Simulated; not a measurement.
# Deformation potentials of ZrO2 (P2_1/c) by GW, part 4 of 4

Wanted: gap changes of ZrO2 (P2_1/c) under several strains (per length; ions relaxed at each).

A semilocal functional, HSE06 and G0W0, plane waves, PAW. Known limits of the many-body steps: not at the basis limit; no spin-orbit coupling; coarse k mesh.

So far. Step 16 (Biaxial in xy +3.0 %: HSE06): The gap stands +1.53 eV against PBE. Step 17 (Uniaxial along x +1.0 %: PBE): The gap is indirect, with the least direct gap 0.06 eV higher.

## 18. Uniaxial along x +1.0 %: G0W0

This step: G0W0 on PBE, plane waves, PAW; PAW set soft_1.

input.yaml reads:

```yaml
crystal:
  lattice:
    - [5.200187, 0.0, 0.0]
    - [0.0, 5.2023, 0.0]
    - [-0.8562394221, 0.0, 5.2551587544]
  atoms:
    - { symbol: Zr, position: [0.2757235469, 0.0421272096, 0.2095053843] }
    - { symbol: Zr, position: [0.7242764531, 0.5421272096, 0.2904946157] }
    - { symbol: Zr, position: [0.7242764531, 0.9578727904, 0.7904946157] }
    - { symbol: Zr, position: [0.2757235469, 0.4578727904, 0.7095053843] }
    - { symbol: O, position: [0.4505398955, 0.756868163, 0.4777901501] }
    - { symbol: O, position: [0.5494601045, 0.256868163, 0.0222098499] }
    - { symbol: O, position: [0.5494601045, 0.243131837, 0.5222098499] }
    - { symbol: O, position: [0.4505398955, 0.743131837, 0.9777901501] }
    - { symbol: O, position: [0.0679345618, 0.3313076077, 0.3453143798] }
    - { symbol: O, position: [0.9320654382, 0.8313076077, 0.1546856202] }
    - { symbol: O, position: [0.9320654382, 0.6686923923, 0.6546856202] }
    - { symbol: O, position: [0.0679345618, 0.1686923923, 0.8453143798] }
kpoints:
  mp_grid: { grid: [2, 2, 2] }
hamiltonian:
  xc: pbe
  pseudopotentials: { kind: paw, paw: { folder: soft_1 } }
scf:
  occupations: { method: fixed }
gw:
  n_empty_bands: 529
  ecut_chi: 140
  qp_bands: [v4, c4]
  qp_kpoints: band_edges
  screening: { model: contour_deformation }
```

Command:

```bash
> dft run input.yaml --threads 4 --pin off --max-ram 138240MiB --backend cuda --events-out ev --progress --plain --runs-dir out --devices 1 --max-vram 26GiB
```

Numbers of over 12 decimals in the logs are rounded to 6 here.

The log of the run:

```text
GPUs: using 1 of 1 available (devices: 1).
[...]
GPU FFT provider: cuFFT
GPU libraries: cuBLAS 13.8.2, cuFFT 12.4.0, cuSOLVER 12.3.4
Crystal: 12 atoms, lattice volume = 142.167 Å³
Basis set: ecut = 420 eV, 2809 PW (Γ)
Bands: 60, of which v1, the nominal top of the filled ones, is band 48 counted from 1 (47 counted from 0)
Symmetry: 4 space group operations
[...]
k-points: 8
[...]
0    52     15.2717   -11.2167    -5.6741   -17.9274  0.7848    16.3231    16.3083  root
[...]
7    49     14.4223   -11.0679    -5.0528   -17.0288  0.7957    15.3395    15.3304  root
     7    50     14.4223   -11.0679    -5.0528   -17.0288  0.7957    15.3395    15.3304  root
     7    51     14.9465   -10.9441    -5.3449   -17.2496  0.7940    15.9182    15.9071  root
     7    52     14.9465   -10.9441    -5.3449   -17.2496  0.7940    15.9182    15.9071  root
[key lines of the parts left out:]
SCF converged after 9 iterations
Free energy (F): -21296.216564 eV
Fermi energy:    10.343601 eV
```

Elapsed: 17 s, on 1 × NVIDIA H100 80GB HBM3 (shared by 3 runs) with 4 threads of AMD EPYC 7R13 (Zen 3), shared host; peak memory 1.6 GiB.

Numbers from this step:

| Property | Result |
| --- | --- |
| bands summed | 577 |
| RPA ε∞ on this mesh (eigenvalues) | 4.799, 5.178, 5.254 |
| plane waves in the screening matrix | 525 |
| G0W0 gap on the mesh | 5.102 eV |
| k of the valence top | 0, 0, 0 |
| k of the conduction bottom | -0.5, 0, 0 |
| starting gap on the mesh | 3.658 eV |
| least direct G0W0 gap on the computed points | 5.173 eV |

The gap on the mesh goes from 3.66 eV to 5.10 eV, a correction of +1.44 eV. Between the two edge states, bare exchange in place of the xc potential would open the gap by 11.12 eV, and correlation takes back 9.68 eV.

## 19. Uniaxial along x +1.0 %: HSE06

This step: DFT, HSE06, plane waves, PAW; PAW set soft_1.

input.yaml, as its differences from that of step 18:

```diff
@@ -19,5 +19,16 @@
 kpoints:
-  mp_grid: { grid: [2, 2, 2] }
+  mp_grid: { grid: [4, 4, 4] }
+  band_path:
+    path:
+      - [0.0, 0.0, 0.0]
+      - [0.0, 0.5, 0.0]
+      - [0.0, 0.5, 0.5]
+      - [0.0, 0.0, 0.5]
+      - [-0.5, 0.0, 0.5]
+      - [-0.5, 0.5, 0.5]
+      - [-0.5, 0.5, 0.0]
+      - [-0.5, 0.0, 0.0]
+    npoints: 1
 hamiltonian:
-  xc: pbe
+  xc: hse06
   pseudopotentials: { kind: paw, paw: { folder: soft_1 } }
@@ -25,7 +36,4 @@
   occupations: { method: fixed }
-gw:
-  n_empty_bands: 529
-  ecut_chi: 140
-  qp_bands: [v4, c4]
-  qp_kpoints: band_edges
-  screening: { model: contour_deformation }
+  n_extra_bands: 8
+output:
+  eigenvalues: true
```

The log of the run:

```text
[...]
GPUs: using 1 of 1 available (devices: 1).
[...]
GPU FFT provider: cuFFT
GPU libraries: cuBLAS 13.8.2, cuFFT 12.4.0, cuSOLVER 12.3.4
Crystal: 12 atoms, lattice volume = 142.167 Å³
Basis set: ecut = 420 eV, 2809 PW (Γ)
Bands: 56, of which v1, the nominal top of the filled ones, is band 48 counted from 1 (47 counted from 0)
Symmetry: 4 space group operations
[...]
k-points: 30 of 64
[...]
Fermi energy:    9.315864 eV
[...]
--- Band table (eV; the first three rows and the last of 30) ---
  k-point 0: bands = [... 44 lower, 8.6889, 8.7625, 9.0174, 9.3159, 14.9111, 15.2374, 15.5148, 15.9382, ... 4 higher]
  k-point 1: bands = [... 44 lower, 8.5864, 8.7000, 8.8423, 9.0706, 14.9638, 15.2877, 15.2913, 15.7737, ... 4 higher]
  k-point 2: bands = [... 44 lower, 8.4939, 8.4939, 8.7927, 8.7927, 15.1313, 15.1313, 15.4216, 15.4216, ... 4 higher]
  k-point 29: bands = [... 44 lower, 8.2027, 8.2027, 8.5442, 8.5442, 14.9728, 14.9728, 15.5360, 15.5360, ... 4 higher]
[key lines of the parts left out:]
Free energy (F): -21304.837033 eV
```

It took 38 s on 1 × NVIDIA H100 80GB HBM3 (shared by 3 runs) with 4 threads; peak memory 1.8 GiB; 78 s of CPU time.

This step gave:

- gap: 5.204 eV
- valence top at: Γ
- conduction bottom at: Y_2
- least direct gap: 5.269 eV

The gap stands +1.54 eV against PBE.

## 20. Gaps under strain

Gaps in eV; G0W0 is the start's gap plus the shift on one mesh and one count of bands for all cells.

| strain | PBE | G0W0@PBE | HSE06 | change, PBE | change, G0W0@PBE | change, HSE06 |
| --- | --- | --- | --- | --- | --- | --- |
| unstrained | 3.67 | 5.11 | 5.21 | - | - | - |
| hydrostatic -0.5 % | 3.69 | 5.14 | 5.24 | +0.024 | +0.030 | +0.028 |
| hydrostatic +1.0 % | 3.67 | 5.11 | 5.22 | +0.009 | +0.003 | +0.006 |
| uniaxial along z +1.0 % | 3.70 | 5.15 | 5.24 | +0.034 | +0.037 | +0.034 |
| biaxial in xy +3.0 % | 3.59 | 5.01 | 5.13 | −0.075 | −0.104 | −0.084 |
| uniaxial along x +1.0 % | 3.66 | 5.10 | 5.20 | −0.004 | −0.009 | −0.006 |

## 21. Summary of results

```yaml
unstrained: PBE 3.67, G0W0@PBE 5.11, HSE06 5.21 eV
hydrostatic_minus_0p5: PBE 3.69, G0W0@PBE 5.14, HSE06 5.24 eV
hydrostatic_plus_1p0: PBE 3.67, G0W0@PBE 5.11, HSE06 5.22 eV
uniaxial_along_z_plus_1p0: PBE 3.70, G0W0@PBE 5.15, HSE06 5.24 eV
biaxial_in_xy_plus_3p0: PBE 3.59, G0W0@PBE 5.01, HSE06 5.13 eV
uniaxial_along_x_plus_1p0: PBE 3.66, G0W0@PBE 5.10, HSE06 5.20 eV
```

What this shows: Hydrostatic -0.5 %: the G0W0@PBE gap changes by under 0.03 eV, which these settings can't resolve. Hydrostatic +1.0 %: the G0W0@PBE gap changes by under 0.03 eV, which these settings can't resolve. Uniaxial along z +1.0 %: the G0W0@PBE gap changes by +0.04 eV. Biaxial in xy +3.0 %: the G0W0@PBE gap changes by −0.10 eV. The slope for biaxial xy strain is −0.035 eV for each per cent, between unstrained and biaxial in xy +3.0 %. PBE misses the unstrained G0W0@PBE gap by −1.44 eV but its changes by 0.029 eV at most. HSE06 misses the unstrained G0W0@PBE gap by +0.10 eV but its changes by 0.020 eV at most. Levels are read on the mesh, at the zone's corners and at the band edges found on the unstrained path, so a valley that moves off them is missed. The count of screening plane waves jumps between cells, which leaves noise of a few hundredths of an eV in G0W0. The 2×2×2 mesh is coarse for this cell (its supercell is 10 Å along the shortest edge). The RPA ε∞ on it, from the PBE start, is 4.80, 5.22 and 5.24; such meshes misread the long-range screening, most where the gap is narrow. The many-body steps are scalar-relativistic: spin-orbit coupling is not in them.

[Paths, hosts, dates, memory and timing lines, banners, echoed tables and standing remarks are left out of the program output.]

[Logs are printed without paths, hosts, clocks, repeated set-up lines and the standing remarks that a program may print on its own settings, such as how far it seeks lower states.]

[Runs of the session that timed out or met a known fault of the program may be left out.]

[Cells called generated may have been cut or substituted from an entry of the Crystallography Open Database or the Materials Project.]

[Hosts, paths, dates, database ids (printed as entryN), source tags and the programs' standing remarks are cut or masked in the printed files.]
